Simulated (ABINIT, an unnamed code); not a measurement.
# A GW run on CsPbF3 (Pm-3m) in ABINIT, with inputs changed, part 2 of 2

Aim: change inputs of a GW run on CsPbF3 (Pm-3m) and see what moves.

ABINIT 10.8.3; PBEsol and many-body steps on it, plane waves. Known limits of the many-body steps: not at the basis limit; exchange with frozen shells missing; no spin-orbit coupling; coarse k mesh.

So far. Step 2 (Screening, 2×2×2 mesh, 94 bands, screening to 114.3 eV): Local fields lower ε∞ by 14 %. On a Γ-centred mesh this coarse the value itself is usually too large, while a short band sum pulls it down. Step 3 (Base): The gap on the mesh goes from 2.53 eV to 4.11 eV, a correction of +1.58 eV.

### 5. Unknown plasmon-pole model

Level of this step: G0W0 on PBEsol, plane waves, norm-conserving pseudopotentials (ABINIT).

File run.abi:

```
acell 3*1.0 Angstrom
rprim 
  4.774800000000 0.000000000000 0.000000000000
  0.000000000000 4.774800000000 0.000000000000
  0.000000000000 0.000000000000 4.774800000000
ntypat 3
znucl 55 82 9
natom 5
typat 1 2 3 3 3
xred 
  0.500000000000 0.500000000000 0.500000000000
  0.000000000000 0.000000000000 0.000000000000
  0.500000000000 0.000000000000 0.000000000000
  0.000000000000 0.500000000000 0.000000000000
  0.000000000000 0.000000000000 0.500000000000
pp_dirpath "pseudos"
pseudos "Cs.upf, Pb.upf, F.upf"
ecut 36
ngkpt 2 2 2
nshiftk 1
shiftk 0 0 0
kptopt 1
chksymbreak 0
istwfk *1
occopt 1
irdwfk 1
optdriver 4
nband 94
gwcalctyp 0
ecutsigx 36
symsigma 1
nkptgw 2
kptgw 
  0.5000000000 0.5000000000 0.5000000000
  0.0000000000 0.0000000000 0.0000000000
bdgw 
  19 25
  20 25
ecuteps 4.2
irdscr 1
ppmodel 7
indata_prefix "in"
outdata_prefix "out"
tmpdata_prefix "tmp"
```

The run is started by

```sh
OMP_NUM_THREADS=1 mpirun -n 4 abinit run.abi > log
```

Log:

```text
.Version 10.8.3 of ABINIT. v10.8.2 released Aug 2026.

 Symmetries : space group Pm -3 m (#221); Bravais cP (primitive cubic)
================================================================================
 Values of the parameters that define the memory need of the present run
     intxc =       0    ionmov =       0      iscf =       7    lmnmax =       8
     lnmax =       8     mgfft =      50  mpssoang =       4    mqgrid =    3001
     natom =       5  nloc_mem =       1    nspden =       1   nspinor =       1
    nsppol =       1      nsym =      48    n1xccc =    2501    ntypat =       3
    occopt =       1   xclevel =       2
-    mband =          94        mffmem =           1         mkmem =           1
       mpw =        7624          nfft =      125000          nkpt =           4
================================================================================
  Rough estimation (10% accuracy) of disk space for files :
================================================================================

--------------------------------------------------------------------------------
------------- Echo of variables that govern the present computation ------------
--------------------------------------------------------------------------------
 -outvars: echo values of preprocessed input variables --------
            acell      1.8897261259E+00  1.8897261259E+00  1.8897261259E+00 Bohr

             bdgw          19      25      20      25
      chksymbreak           0
             ecut      3.60000000E+01 Hartree
          ecuteps      4.20000000E+00 Hartree
         ecutsigx      3.60000000E+01 Hartree
          ecutwfn      3.60000000E+01 Hartree
-          fftalg         312
           irdscr           1
           irdwfk           1

[...]
pspatm : epsatm=   44.32674817
         --- l  ekb(1:nproj) -->
[...]
pspatm: atomic psp has been read  and splines computed

- F Generated using ONCVPSP code by D. R. Hamann
-  9.00000   7.00000  180301                  znucl, zion, pspdat
12 -116133 2 -1 832                           pspcod,pspxc,lmax,lloc,mmax
     nproj     2     2     1     0
  pspatm : epsatm=    4.89824381
         --- l  ekb(1:nproj) -->
             0    6.506434    1.065875
             1   -3.978753   -1.295852
             2   -2.394754
 pspatm: atomic psp has been read  and splines computed

   3.57042859E+03                                ecore*ucvol(ha*bohr**3)
--------------------------------------------------------------------------------

 ==== K-mesh for the wavefunctions ====
 Number of points in the irreducible wedge :     4
 Reduced coordinates and weights :

     1)     0.00000000E+00  0.00000000E+00  0.00000000E+00       0.12500
     2)     5.00000000E-01  0.00000000E+00  0.00000000E+00       0.37500
     3)     5.00000000E-01  5.00000000E-01  0.00000000E+00       0.37500
[...]
Together with 48 symmetry operations and time-reversal symmetry
 yields     8 points in the full Brillouin Zone.

 ==== Q-mesh for screening function ====
 Number of points in the irreducible wedge :     4
 Reduced coordinates and weights :

[...]
3)     5.00000000E-01  5.00000000E-01  0.00000000E+00       0.37500
     4)     5.00000000E-01  5.00000000E-01  5.00000000E-01       0.12500

 Together with 48 symmetry operations and time-reversal symmetry
 yields     8 points in the full Brillouin Zone.

 vcoul_init : cutoff-mode = AUXILIARY_FUNCTION
 q-points for optical limit:   1
     1)      0.000010    0.000020    0.000030
 setmesh: FFT mesh size selected  =    50x   50x   50
          total number of points  =       125000

 Number of electrons calculated from density =   44.0000; Expected =   44.0000
 average of density, n =  0.059895
 r_s =    1.5855
 omega_plasma =   23.6075 [eV]

--- !BUG
message: |
    Wrong ppm%model: 7

--- !BUG
message: |
    Wrong ppm%model: 7

--- from the log ---
Wrong ppm%model: 7
```

Hardware: 4 MPI ranks of Arm Neoverse V2, shared host.

The run stopped with an error.

The program's words: Wrong ppm%model: 7

The fault put into this input: unknown plasmon-pole model.

### 6. Side by side

```tsv
run	mesh	bands	screening cutoff (eV)	DFT gap (eV)	gap on the mesh (eV)	direct (eV)	ε∞ used
base	2×2×2	94	114.3	2.530	4.114	4.114	4.45
scissors in G	2×2×2	94	114.3	2.530	4.207	4.207	4.45
```

### 7. Results

* base: 4.114 eV
* scissors in G: 4.207 eV
* known limits: not at the basis limit; exchange with frozen shells missing; no spin-orbit coupling; coarse k mesh

Scissors in G: +0.093 eV against base (keys changed: mbpt_sciss). Bands and cutoff are finite, so the gap is not at the basis limit. The miss can reach some tenths of an eV and take either sign; the mesh is an error of its own. In the G0W0 runs levels were corrected at 2 k points alone, so a gap called «on the mesh» is the least over those, and an edge elsewhere would be missed. The 2×2×2 mesh is coarse for this cell, which bears on the long-range parts of exchange and screening. Where an edge is built on 6p states of lead, bismuth or thallium, scalar-relativistic gaps usually stand too wide, by a few tenths to over one eV. This is the ideal cubic cell; many perovskites, halides above all, are cubic only on average, and local tilts or off-centring can widen the gap. The norm-conserving file of at least one element keeps a d shell over frozen s and p shells of the same row. Exchange with those shells is missing from the self-energy, an error of 0.3 to 0.9 eV in cases checked, whose sign depends on which edge lies on those atoms. The many-body steps are scalar-relativistic: spin-orbit coupling is not in them.

[Paths, hosts, dates, memory and timing lines, banners, echoed tables and standing remarks are left out of the program output.]

[Logs are printed without paths, hosts, clocks, repeated set-up lines and the standing remarks that a program may print on its own settings, such as how far it seeks lower states.]

[Runs of the session that timed out or met a known fault of the program may be left out.]

[Hosts, paths, dates, database ids (printed as entryN), source tags and the programs' standing remarks are cut or masked in the printed files.]

[G0W0 gaps are taken among the corrected bands and points alone; a level outside them can change the order at an edge.]

[Where the unnamed code stands beside ABINIT at settings called matched, ABINIT's density can come from a denser mesh and the files from another edition; pairs whose starting gaps differed by over 0.03 eV were left out, so agreement reads better than it is.]
